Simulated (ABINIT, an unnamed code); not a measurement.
**A GW run on ZrSe2 (P-3m1) in ABINIT, with inputs changed**

What do changed inputs do to GW on ZrSe2 (P-3m1)?

Program: ABINIT 10.8.3. Level of theory: PBE and many-body steps on it, plane waves. Results are calculated unless marked as measured.

Report form: the programs' logs are mostly left out.

## Step 1: Starting point

The structure is trigonal, space group P-3m1 (No. 164). Conventional cell: a = 3.766 Å, b = 3.766 Å, c = 6.150 Å, α = 90.00°, β = 90.00°, γ = 120.00°. Zr has 6 Se at 2.69 Å nearest. Nearest to Se lie 3 Zr at 2.69 Å. Farther neighbours and most contacts between anions are not listed.

As a file:

```cif
data_structure
_symmetry_space_group_name_H-M 'P-3m1'
_symmetry_Int_Tables_number 164
_cell_length_a 3.7660
_cell_length_b 3.7660
_cell_length_c 6.1500
_cell_angle_alpha 90.000
_cell_angle_beta 90.000
_cell_angle_gamma 120.000
_cell_volume 75.54
loop_
_atom_site_label
_atom_site_type_symbol
_atom_site_symmetry_multiplicity
_atom_site_Wyckoff_symbol
_atom_site_fract_x
_atom_site_fract_y
_atom_site_fract_z
_atom_site_occupancy
Zr1 Zr 1 a 0.00000 0.00000 0.00000 1
Se1 Se 2 d 0.66667 0.33333 0.74195 1
```

 The runs that relaxed it are not among those shown.

## Step 2: Screening, 3×3×2 mesh, 227 bands, screening to 176.9 eV

This step: ABINIT 10.8.3; RPA screening on PBE, plane waves, norm-conserving pseudopotentials.

The RPA dielectric matrix is built and inverted for each q.

Input file run.abi:

```
acell 3*1.0 Angstrom
rprim 
  3.765999999623 0.000000000087 0.000000000000
  -1.882999999887 3.261451670282 0.000000000000
  0.000000000000 0.000000000000 6.150000000000
ntypat 2
znucl 40 34
natom 3
typat 1 2 2
xred 
  -0.000000000000 -0.000000000000 0.000000000000
  0.666666666667 0.333333333333 0.741954167904
  0.333333333333 0.666666666667 0.258045832096
pp_dirpath "pseudos"
pseudos "Zr.upf, Se.upf"
ecut 48
ngkpt 3 3 2
nshiftk 1
shiftk 0 0 0
kptopt 1
chksymbreak 0
istwfk *1
occopt 1
irdwfk 1
optdriver 3
nband 227
ecuteps 6.5
inclvkb 2
awtr 1
symchi 1
indata_prefix "in"
outdata_prefix "out"
tmpdata_prefix "tmp"
```

Started as:

```sh
> OMP_NUM_THREADS=1 mpirun -n 8 abinit run.abi > log
```

It took 3 min on 8 MPI ranks of Arm Neoverse N1, shared host; peak memory 2.6 GiB; 23 min of CPU time.

Numbers from this step:

| Quantity | Value |
| --- | --- |
| ε∞ with local fields, on this mesh, along the program's q direction | 33.23 |
| the same without local fields | 38.39 |
| plasma frequency | 33.09 eV |
| plane waves in the screening matrix | 391 |

Local fields lower ε∞ by 13 %. On a Γ-centred mesh this coarse the value itself is usually too large, while a short band sum pulls it down.

## Step 3: Base

The self-energy is evaluated for the states that the input lists, and the levels follow from it, in one-shot runs by the linearised quasiparticle equation.

This step: G0W0 on PBE, plane waves, norm-conserving pseudopotentials.

Changes to run.abi since step 2:

```diff
@@ -24,8 +24,17 @@
 irdwfk 1
-optdriver 3
+optdriver 4
 nband 227
+gwcalctyp 0
+ecutsigx 48
+symsigma 1
+nkptgw 2
+kptgw 
+  0.0000000000 0.0000000000 0.0000000000
+  0.3333333333 0.0000000000 0.5000000000
+bdgw 
+  28 32
+  29 32
 ecuteps 6.5
-inclvkb 2
-awtr 1
-symchi 1
+irdscr 1
+ppmodel 1
 indata_prefix "in"
```

Elapsed: 40 s, on 8 MPI ranks; peak memory 2.1 GiB.

Numbers from this step:

```
G0W0 gap on the points computed              : 1.045 eV
starting gap on the mesh                     : 0.4748 eV
k of the valence top                         : 0, 0, 0
k of the conduction bottom                   : 0.3333, 0, 0.5
Z at the valence top                         : 0.792
Z at the conduction bottom                   : 0.791
least direct G0W0 gap on the computed points : 1.752 eV
```

The gap on the mesh goes from 0.47 eV to 1.04 eV, a correction of +0.57 eV.

## Step 4: Exchange cutoff

Changes to run.abi since step 3:

```diff
@@ -27,3 +27,3 @@
 gwcalctyp 0
-ecutsigx 48
+ecutsigx 96
 symsigma 1
```

Wall time 39 s (8 MPI ranks); peak memory 2.5 GiB; 5.2 min of CPU time.

This step gave:

```
G0W0 gap on the points computed              : 1.070 eV
starting gap on the mesh                     : 0.4748 eV
k of the valence top                         : 0, 0, 0
k of the conduction bottom                   : 0.3333, 0, 0.5
Z at the valence top                         : 0.792
Z at the conduction bottom                   : 0.791
least direct G0W0 gap on the computed points : 1.781 eV
```

## Step 5: More bands than the file holds

Changes to run.abi since step 4:

```diff
@@ -25,5 +25,5 @@
 optdriver 4
-nband 227
+nband 1545
 gwcalctyp 0
-ecutsigx 96
+ecutsigx 48
 symsigma 1
```

Elapsed: 3.9 s, on 8 MPI ranks; peak memory 0.36 GiB.

The run stopped with an error after 3.9 s.

The program's words: Number of bands stored WFK file is less than required. WFK mband: 565, self-energy nband: 1545 #6  0x56821ffe6573 in __libc_start_call_main #7  0x56821ffe6657 in __libc_start_main_impl #6  0x484c62ff6573 in __libc_start_call_main #7  0x484c62ff6657 in __libc_start_main_impl

The fault put into this input: more bands than the file holds.

## Step 6: Side by side

Times are wall times on 8 MPI ranks of Arm Neoverse N1, shared host, good to a factor of about two. A run's time includes the screening step that it read.

```
            run   mesh  bands  screening cutoff (eV)  DFT gap (eV)  gap on the mesh (eV)  direct (eV)  ε∞ used     time
           base  3×3×2    227                  176.9         0.475                 1.045        1.752    33.23  3.7 min
exchange cutoff  3×3×2    227                  176.9         0.475                 1.070        1.781    33.23  3.6 min
```

## Step 7: Outcome

```json
{"base": "1.045 eV", "exchange cutoff": "1.070 eV", "known limits": "not at the basis limit; mesh may overstate the screening; no spin-orbit coupling; coarse k mesh"}
```

**Reading.** Exchange cutoff: +0.025 eV against base (keys changed: ecutsigx). Bands and cutoff are finite, so the gap is not at the basis limit. The miss can reach some tenths of an eV and take either sign; the mesh is an error of its own. In the G0W0 runs levels were corrected at 2 k points alone, so a gap called «on the mesh» is the least over those, and an edge elsewhere would be missed. A denser mesh or path gives a starting gap of 0.19 eV: the GW mesh misses a band edge, so its gaps are not the fundamental one. The 3×3×2 mesh is coarse for this cell, which bears on the long-range parts of exchange and screening. For the PBE start: The RPA ε∞ on this mesh reaches over 25; with a narrow direct gap a coarse mesh can overstate it, and the correction is then too small. The many-body steps are scalar-relativistic: spin-orbit coupling is not in them.

[Paths, hosts, dates, memory and timing lines, banners, echoed tables and standing remarks are left out of the program output.]

[Logs are printed without paths, hosts, clocks, repeated set-up lines and the standing remarks that a program may print on its own settings, such as how far it seeks lower states.]

[Runs of the session that timed out or met a known fault of the program may be left out.]

[Hosts, paths, dates, database ids (printed as entryN), source tags and the programs' standing remarks are cut or masked in the printed files.]

[G0W0 gaps are taken among the corrected bands and points alone; a level outside them can change the order at an edge.]

[Where the unnamed code stands beside ABINIT at settings called matched, ABINIT's density can come from a denser mesh and the files from another edition; pairs whose starting gaps differed by over 0.03 eV were left out, so agreement reads better than it is.]
